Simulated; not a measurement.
**Band gap of GaCuSe2 (I-42d) from density functionals to GW**

Which level of theory is worth its cost for the gap of GaCuSe2 (I-42d)?

Main program and level: unnamed code; density functionals, hybrids and G0W0, plane waves, PAW.

**The experiments to reproduce.**

- Gap 1.7 eV: thermal gap from Hall coefficient in intrinsic region, perpendicular to c; temperature-dependent Hall effect; bulk crystal (n-type Bridgman-grown single crystal) (“Growth and anisotropy of transport properties of CuGaSe2 single crystals”, 2018, pmc:6251020).

- Gap 1.72 eV: thermal gap from intrinsic conductivity perpendicular to c, 380-530 K; temperature-dependent electrical conductivity; bulk crystal (n-type Bridgman-grown single crystal) (“Growth and anisotropy of transport properties of CuGaSe2 single crystals”, 2018, pmc:6251020).

Most raw output is cut from this account.

In doubt: one-shot GW on d or f shells is unsure (steps 9, 10, 11), so the values of those runs are not to be relied on; masses and optical values from hybrid runs of this build are listed as unsure (step 10), which bears on the screening that GW takes from such a start.

## (1) The starting structure

It takes space group I-42d (No. 122, tetragonal). The conventional cell has a = 5.619 Å, b = 5.619 Å, c = 11.026 Å, α = 90.00°, β = 90.00°, γ = 90.00°. Nearest to Ga lie 4 Se at 2.42 Å. Cu has 4 Se at 2.42 Å nearest. Nearest to Se lie 2 Ga at 2.42 Å and 2 Cu at 2.42 Å. Farther neighbours and most contacts between anions are not listed.

The cell and positions come from the Crystallography Open Database and are kept as given unless a step says otherwise.

## (2) LDA on the 6×6×6 mesh

This step: DFT, LDA, plane waves, PAW; PAW set soft_1.

input.yaml reads:

```yaml
crystal:
  lattice:
    - [-2.80955, 2.80955, 5.513]
    - [2.80955, -2.80955, 5.513]
    - [2.80955, 2.80955, -5.513]
  atoms:
    - { symbol: Ga, position: [0.5, 0.5, 0.0] }
    - { symbol: Ga, position: [0.25, 0.75, 0.5] }
    - { symbol: Cu, position: [0.0, 0.0, 0.0] }
    - { symbol: Cu, position: [0.75, 0.25, 0.5] }
    - { symbol: Se, position: [0.375, 0.37562, 0.50062] }
    - { symbol: Se, position: [0.62438, 0.125, 0.99938] }
    - { symbol: Se, position: [0.875, 0.87438, 0.49938] }
    - { symbol: Se, position: [0.12562, 0.625, 0.00062] }
kpoints:
  mp_grid: { grid: [6, 6, 6] }
  band_path:
    path:
      - [0.0, 0.0, 0.0]
      - [0.0, 0.0, 0.5]
      - [0.25, 0.25, 0.25]
      - [0.0, 0.5, 0.0]
      - [0.5, 0.5, -0.5]
      - [0.31492883, 0.68507117, -0.31492883]
      - [-0.31492883, 0.31492883, 0.31492883]
      - [-0.12985765, 0.12985765, 0.5]
    npoints: 1
hamiltonian:
  xc: lda
  pseudopotentials: { kind: paw, paw: { folder: soft_1 }, xc_functional: pbe }
scf:
  occupations: { method: fixed }
  n_extra_bands: 6
output:
  eigenvalues: true
  forces: true
  stress: true
```

Started as:

```sh
> dft run input.yaml --threads 3 --pin off --max-ram 92160MiB --backend cuda --events-out ev --progress --plain --runs-dir out --devices 1 --max-vram 13GiB
```

Wall time 13 s (1 × NVIDIA H100 80GB HBM3 (shared by 6 runs) with 3 threads of AMD EPYC 7R13 (Zen 3), shared host); peak memory 0.98 GiB; 8 s of CPU time.

This step gave:

```
pressure             : -2.983 GPa
gap                  : 0.07925 eV
valence top at       : Γ
conduction bottom at : Γ
least direct gap     : 0.07925 eV
```

The gap is direct, at Γ.

## (3) PBEsol on the 6×6×6 mesh

This step: DFT, PBEsol, plane waves, PAW; PAW set soft_1.

Edit input.yaml of step 2 so:

```diff
@@ -28,3 +28,3 @@
 hamiltonian:
-  xc: lda
+  xc: pbesol
   pseudopotentials: { kind: paw, paw: { folder: soft_1 }, xc_functional: pbe }
@@ -37 +37,5 @@
   stress: true
+  write_density: true
+  write_potential: true
+  elf: true
+  volumetric_format: npy
```

Run time: 12 s. Hardware: 1 × NVIDIA H100 80GB HBM3 (shared by 6 runs) with 3 threads; peak memory 1.1 GiB; 11 s of CPU time.

This step gave:

| Item | Value |
| --- | --- |
| pressure | -0.6754 GPa |
| gap | 0.1599 eV |
| valence top at | Γ |
| conduction bottom at | Γ |
| least direct gap | 0.1599 eV |

The gap stands +0.08 eV against LDA.

## (4) PBE on the 6×6×6 mesh

This step: DFT, PBE, plane waves, PAW; PAW set soft_1.

input.yaml, the sections that differ from step 3:

```yaml
kpoints:
  mp_grid: { grid: [6, 6, 6] }
  band_path:
    path:
      - [[0.0, 0.0, 0.0], [0.0, 0.0, 0.5], [0.25, 0.25, 0.25], [0.0, 0.5, 0.0], [0.0, 0.0, 0.0], [0.5, 0.5, -0.5], [0.31492883, 0.68507117, -0.31492883]]
      - [[-0.31492883, 0.31492883, 0.31492883], [0.0, 0.0, 0.0]]
      - [[0.0, 0.0, 0.5], [-0.12985765, 0.12985765, 0.5]]
      - [[0.5, 0.5, -0.12985765], [0.5, 0.5, -0.5]]
    npoints: 10
hamiltonian:
  xc: pbe
  pseudopotentials: { kind: paw, paw: { folder: soft_1 } }
scf:
  occupations: { method: fermi_dirac, width: 0.02 }
  n_extra_bands: 6
# crystal, output: as in step 3
```

Wall time 13 s (1 × NVIDIA H100 80GB HBM3 (shared by 6 runs) with 3 threads); peak memory 1.1 GiB.

This step gave:

* pressure: 2.849 GPa
* gap: 0.2338 eV
* valence top at: Γ
* conduction bottom at: Γ
* least direct gap: 0.2338 eV

The gap stands +0.15 eV against LDA.

## (5) PBE+SOC on the 6×6×6 mesh

The many-body steps leave out spin-orbit coupling, so its effect is taken from a two-component run, with twice the bands.

This step: DFT, PBE with spin-orbit coupling, plane waves, PAW; PAW set soft_1.

input.yaml reads:

```yaml
crystal:
  lattice:
    - [-2.80955, 2.80955, 5.513]
    - [2.80955, -2.80955, 5.513]
    - [2.80955, 2.80955, -5.513]
  atoms:
    - { symbol: Ga, position: [0.5, 0.5, 0.0] }
    - { symbol: Ga, position: [0.25, 0.75, 0.5] }
    - { symbol: Cu, position: [0.0, 0.0, 0.0] }
    - { symbol: Cu, position: [0.75, 0.25, 0.5] }
    - { symbol: Se, position: [0.375, 0.37562, 0.50062] }
    - { symbol: Se, position: [0.62438, 0.125, 0.99938] }
    - { symbol: Se, position: [0.875, 0.87438, 0.49938] }
    - { symbol: Se, position: [0.12562, 0.625, 0.00062] }
kpoints:
  mp_grid: { grid: [6, 6, 6] }
  band_path:
    path:
      - [0.0, 0.0, 0.0]
      - [0.0, 0.0, 0.5]
      - [0.25, 0.25, 0.25]
      - [0.0, 0.5, 0.0]
      - [0.5, 0.5, -0.5]
      - [0.31492883, 0.68507117, -0.31492883]
      - [-0.31492883, 0.31492883, 0.31492883]
      - [-0.12985765, 0.12985765, 0.5]
    npoints: 1
hamiltonian:
  xc: pbe
  pseudopotentials: { kind: paw_fr, paw: { folder: soft_1 } }
scf:
  occupations: { method: fermi_dirac, width: 0.02 }
  n_extra_bands: 12
magnetization:
  noncollinear: true
  spin_orbit: true
output:
  eigenvalues: true
  forces: true
  stress: true
```

Elapsed: 13 s, on 1 × NVIDIA H100 80GB HBM3 (shared by 6 runs) with 3 threads; peak memory 1.2 GiB; 27 s of CPU time.

This step gave:

- pressure: 2.859 GPa
- gap: 0.2018 eV
- valence top at: Γ
- conduction bottom at: Γ
- least direct gap: 0.2018 eV

The gap stands −0.03 eV against PBE.

## (6) r2SCAN on the 6×6×6 mesh

The meta-GGA depends on the orbitals through the kinetic-energy density, which usually opens the gap somewhat.

This step: DFT, r2SCAN, plane waves, PAW; PAW set soft_1.

Edit input.yaml of step 5 so:

```diff
@@ -28,10 +28,7 @@
 hamiltonian:
-  xc: pbe
-  pseudopotentials: { kind: paw_fr, paw: { folder: soft_1 } }
+  xc: r2scan
+  pseudopotentials: { kind: paw, paw: { folder: soft_1 } }
 scf:
-  occupations: { method: fermi_dirac, width: 0.02 }
-  n_extra_bands: 12
-magnetization:
-  noncollinear: true
-  spin_orbit: true
+  occupations: { method: fixed }
+  n_extra_bands: 6
 output:
```

It took 15 s on 1 × NVIDIA H100 80GB HBM3 (shared by 6 runs) with 3 threads; peak memory 1.3 GiB.

Numbers from this step:

```
pressure             : 0.3141 GPa
gap                  : 0.6336 eV
valence top at       : Γ
conduction bottom at : Γ
least direct gap     : 0.6336 eV
```

The gap stands +0.55 eV against LDA.

## (7) HSE06 on the 4×4×4 mesh

The screened hybrid is the usual rung above semilocal functionals: a quarter of exact exchange, cut off beyond a few ångström.

This step: DFT, HSE06, plane waves, PAW; PAW set soft_1.

Edit input.yaml of step 6 so:

```diff
@@ -15,3 +15,3 @@
 kpoints:
-  mp_grid: { grid: [6, 6, 6] }
+  mp_grid: { grid: [4, 4, 4] }
   band_path:
@@ -28,3 +28,3 @@
 hamiltonian:
-  xc: r2scan
+  xc: hse06
   pseudopotentials: { kind: paw, paw: { folder: soft_1 } }
@@ -35,3 +35 @@
   eigenvalues: true
-  forces: true
-  stress: true
```

It took 50 s on 1 × NVIDIA H100 80GB HBM3 (shared by 6 runs) with 3 threads; peak memory 1.8 GiB; 1.8 min of CPU time.

Numbers from this step:

```yaml
gap: 1.430 eV
valence_top_at: Γ
conduction_bottom_at: Γ
least_direct_gap: 1.430 eV
```

The gap stands +1.35 eV against LDA.

## (8) PBE0 on the 4×4×4 mesh

PBE0 keeps its quarter of exact exchange at all distances, which suits crystals with ε∞ near 4 best.

This step: DFT, PBE0, plane waves, PAW; PAW set soft_1.

Edit input.yaml of step 7 so:

```diff
@@ -28,3 +28,3 @@
 hamiltonian:
-  xc: hse06
+  xc: pbe0
   pseudopotentials: { kind: paw, paw: { folder: soft_1 } }
```

The job ended after 80 s (1 × NVIDIA H100 80GB HBM3 (shared by 6 runs) with 3 threads; peak memory 1.9 GiB; 2.5 min of CPU time).

Numbers from this step:

* gap: 2.050 eV
* valence top at: Γ
* conduction bottom at: Γ
* least direct gap: 2.050 eV

The gap stands +1.97 eV against LDA.

## (9) G0W0@PBE, 4×4×4 mesh, 954 empty bands, screening to 180 eV, PAW set soft_1 files

G0W0 replaces the xc potential by the self-energy, built once from these orbitals. Only a window of levels is corrected, while the sums run over the empty bands that the input names. This step takes PAW set soft_1 files.

This step: G0W0 on PBE, plane waves, PAW; PAW set soft_1.

input.yaml reads:

```yaml
crystal:
  lattice:
    - [-2.80955, 2.80955, 5.513]
    - [2.80955, -2.80955, 5.513]
    - [2.80955, 2.80955, -5.513]
  atoms:
    - { symbol: Ga, position: [0.5, 0.5, 0.0] }
    - { symbol: Ga, position: [0.25, 0.75, 0.5] }
    - { symbol: Cu, position: [0.0, 0.0, 0.0] }
    - { symbol: Cu, position: [0.75, 0.25, 0.5] }
    - { symbol: Se, position: [0.375, 0.37562, 0.50062] }
    - { symbol: Se, position: [0.62438, 0.125, 0.99938] }
    - { symbol: Se, position: [0.875, 0.87438, 0.49938] }
    - { symbol: Se, position: [0.12562, 0.625, 0.00062] }
kpoints:
  mp_grid: { grid: [4, 4, 4] }
hamiltonian:
  xc: pbe
  pseudopotentials: { kind: paw, paw: { folder: soft_1 } }
scf:
  occupations: { method: fixed }
gw:
  n_empty_bands: 954
  ecut_chi: 180.0
  qp_bands: [v2, c2]
  qp_kpoints: band_edges
  screening: { model: contour_deformation }
```

It took 1.9 min on 1 × NVIDIA H100 80GB HBM3 (shared by 6 runs) with 3 threads; peak memory 4.6 GiB; 3.1 min of CPU time.

Numbers from this step:

```
bands summed                                 : 1018
RPA ε∞ on this mesh (eigenvalues)            : 45.69, 45.69, 136.1
plane waves in the screening matrix          : 977
G0W0 gap on the mesh                         : 0.6625 eV
k of the valence top                         : 0, 0, 0
k of the conduction bottom                   : 0, 0, 0
starting gap on the mesh                     : 0.2316 eV
least direct G0W0 gap on the computed points : 0.6625 eV
```

The gap on the mesh goes from 0.23 eV to 0.66 eV, a correction of +0.43 eV. Between the two edge states, bare exchange in place of the xc potential would open the gap by 8.64 eV, and correlation takes back 8.21 eV.

## (10) G0W0@HSE06, 4×4×4 mesh, 443 empty bands, screening to 108 eV, PAW set soft_1 files

The same correction from a different start measures what one shot leaves open. Bands and cutoff are not those of the step before, so part of the change comes from them.

This step: G0W0 on HSE06, plane waves, PAW; PAW set soft_1.

Edit input.yaml of step 9 so:

```diff
@@ -17,3 +17,3 @@
 hamiltonian:
-  xc: pbe
+  xc: hse06
   pseudopotentials: { kind: paw, paw: { folder: soft_1 } }
@@ -22,4 +22,4 @@
 gw:
-  n_empty_bands: 954
-  ecut_chi: 180.0
+  n_empty_bands: 443
+  ecut_chi: 108
   qp_bands: [v2, c2]
```

Elapsed: 2.8 min, on 1 × NVIDIA H100 80GB HBM3 (shared by 6 runs) with 3 threads; peak memory 2.9 GiB; 3.7 min of CPU time.

This step gave:

| Property | Result |
| --- | --- |
| bands summed | 507 |
| RPA ε∞ on this mesh (eigenvalues) | 6.953, 6.953, 7.112 |
| plane waves in the screening matrix | 445 |
| G0W0 gap on the mesh | 1.434 eV |
| k of the valence top | 0, 0, 0 |
| k of the conduction bottom | 0, 0, 0 |
| starting gap on the mesh | 1.430 eV |
| least direct G0W0 gap on the computed points | 1.434 eV |

Against the run with 4×4×4 mesh, 954 empty bands, screening to 180 eV, PAW set soft_1 files on PBE, the gap moves by +0.77 eV, while the start moved by +1.20 eV.

## (11) G0W0@PBEsol, 4×4×4 mesh, 443 empty bands, screening to 108 eV, PAW set soft_1 files

This step: G0W0 on PBEsol, plane waves, PAW; PAW set soft_1.

Edit input.yaml of step 10 so:

```diff
@@ -17,4 +17,4 @@
 hamiltonian:
-  xc: hse06
-  pseudopotentials: { kind: paw, paw: { folder: soft_1 } }
+  xc: pbesol
+  pseudopotentials: { kind: paw, paw: { folder: soft_1 }, xc_functional: pbe }
 scf:
```

Elapsed: 59 s, on 1 × NVIDIA H100 80GB HBM3 (shared by 6 runs) with 3 threads; peak memory 2.2 GiB.

This step gave:

| Quantity | Value |
| --- | --- |
| bands summed | 507 |
| RPA ε∞ on this mesh (eigenvalues) | 82.83, 82.83, 419.5 |
| plane waves in the screening matrix | 445 |
| G0W0 gap on the mesh | 0.7762 eV |
| k of the valence top | 0, 0, 0 |
| k of the conduction bottom | 0, 0, 0 |
| starting gap on the mesh | 0.1574 eV |
| least direct G0W0 gap on the computed points | 0.7762 eV |

Against the run with 4×4×4 mesh, 443 empty bands, screening to 108 eV, PAW set soft_1 files on HSE06, the gap moves by −0.66 eV, while the start moved by −1.27 eV.

## (12) All levels together

Times are wall times on 1 × NVIDIA H100 80GB HBM3 (shared by 6 runs) with 3 threads of AMD EPYC 7R13 (Zen 3), shared host, good to a factor of about two. G0W0 rows are gaps on the mesh, lowered by the amount that the mesh misses the start's edges, a rough step that assumes the same correction there, and left as they are where G0W0 moved an edge. Each GW time includes its own self-consistent start, and the row with a band path holds that path's cost.

```
      level   mesh  empty bands, cutoff  gap (eV)  least direct gap (eV)     time
        LDA  6×6×6                    -      0.08                   0.08     13 s
     PBEsol  6×6×6                    -      0.16                   0.16     12 s
        PBE  6×6×6                    -      0.23                   0.23     13 s
    PBE+SOC  6×6×6                    -      0.20                   0.20     13 s
     r2SCAN  6×6×6                    -      0.63                   0.63     15 s
      HSE06  4×4×4                    -      1.43                   1.43     50 s
       PBE0  4×4×4                    -      2.05                   2.05     80 s
   G0W0@PBE  4×4×4          954, 180 eV      0.66                      -  1.9 min
 G0W0@HSE06  4×4×4          443, 108 eV      1.43                      -  2.8 min
G0W0@PBEsol  4×4×4          443, 108 eV      0.78                      -     59 s
```

## (13) Outcome

```
LDA              : 0.08 eV
PBEsol           : 0.16 eV
PBE              : 0.23 eV
PBE+SOC          : 0.20 eV
r2SCAN           : 0.63 eV
HSE06            : 1.43 eV
PBE0             : 2.05 eV
G0W0@PBE         : 0.66 eV (1018 bands)
G0W0@HSE06       : 1.43 eV (507 bands)
G0W0@PBEsol      : 0.78 eV (507 bands)
how G0W0 is read : gap on the mesh, lowered by the amount that the mesh misses the start's edges, a rough step that assumes the same correction there
known limits     : not at the basis limit; mesh may overstate the screening; screening runs away on this mesh; d shell near the gap, gap tends to lie low; no spin-orbit coupling; coarse k mesh
```

**Reading.** No level comes within 0.25 eV of the measured gap. Of the functionals, r2SCAN lies nearest G0W0@PBE (−0.03 eV), at 0.13 times its time. The G0W0 values span 0.77 eV over their starting points, which themselves span 1.27 eV; the highest and lowest are at different counts of bands, so the spread is not like for like. PBE0 lies 0.62 eV above HSE06, from the long-range exchange that HSE06 screens away. Spin-orbit coupling changes the PBE gap by −0.03 eV; only rows marked SOC hold it. The G0W0 rows differ in bands and cutoff, so their differences hold a basis part of either sign. Against experiment, by G0W0@PBE: the gap of 0.66 eV lies −1.04 eV from the measured 1.7 eV (transport, 2018); the gap of 0.66 eV lies −1.06 eV from the measured 1.72 eV (transport, 2018). Against 1.71 eV, taken from the reports other than exciton lines (an optical edge can lie above the fundamental gap where that is forbidden), the errors run: G0W0@HSE06 −0.28, HSE06 −0.28, PBE0 +0.34, G0W0@PBEsol −0.93, G0W0@PBE −1.05, r2SCAN −1.08, PBE −1.48, PBE+SOC −1.51, PBEsol −1.55, LDA −1.63 eV. The calculation has static nuclei and no excitons; a measured gap holds zero-point and thermal motion, which mostly lowers it. Bands and cutoff are finite, so the gap is not at the basis limit. The miss can reach some tenths of an eV and take either sign; the mesh is an error of its own. The 4×4×4 mesh is coarse for this cell (its supercell is 27 Å along the shortest edge). The RPA ε∞ on it, from the PBE start, is 45.69 and 136.08; such meshes misread the long-range screening, most where the gap is narrow. For the PBE start: The RPA ε∞ on this mesh reaches over 25; with a narrow direct gap a coarse mesh can overstate it, and the correction is then too small. For the PBEsol start: On this mesh the RPA ε∞ passes 90, more than nearly any semiconductor shows; a coarse mesh does this where one point with a narrow direct gap carries much weight. The screening is then too strong, and the G0W0 gap should not be taken as the material's. A d shell, filled or nearly so, lies near the gap. One-shot GW converges very slowly in bands there, not always from below, and on a semilocal start the gap tends to come out low; starts rich in exact exchange can overshoot instead.

[Paths, hosts, dates, memory and timing lines, banners, echoed tables and standing remarks are left out of the program output.]

[Logs are printed without paths, hosts, clocks, repeated set-up lines and the standing remarks that a program may print on its own settings, such as how far it seeks lower states.]

[Runs of the session that timed out or met a known fault of the program may be left out.]

[Cells called generated may have been cut or substituted from an entry of the Crystallography Open Database or the Materials Project.]

[Hosts, paths, dates, database ids (printed as entryN), source tags and the programs' standing remarks are cut or masked in the printed files.]
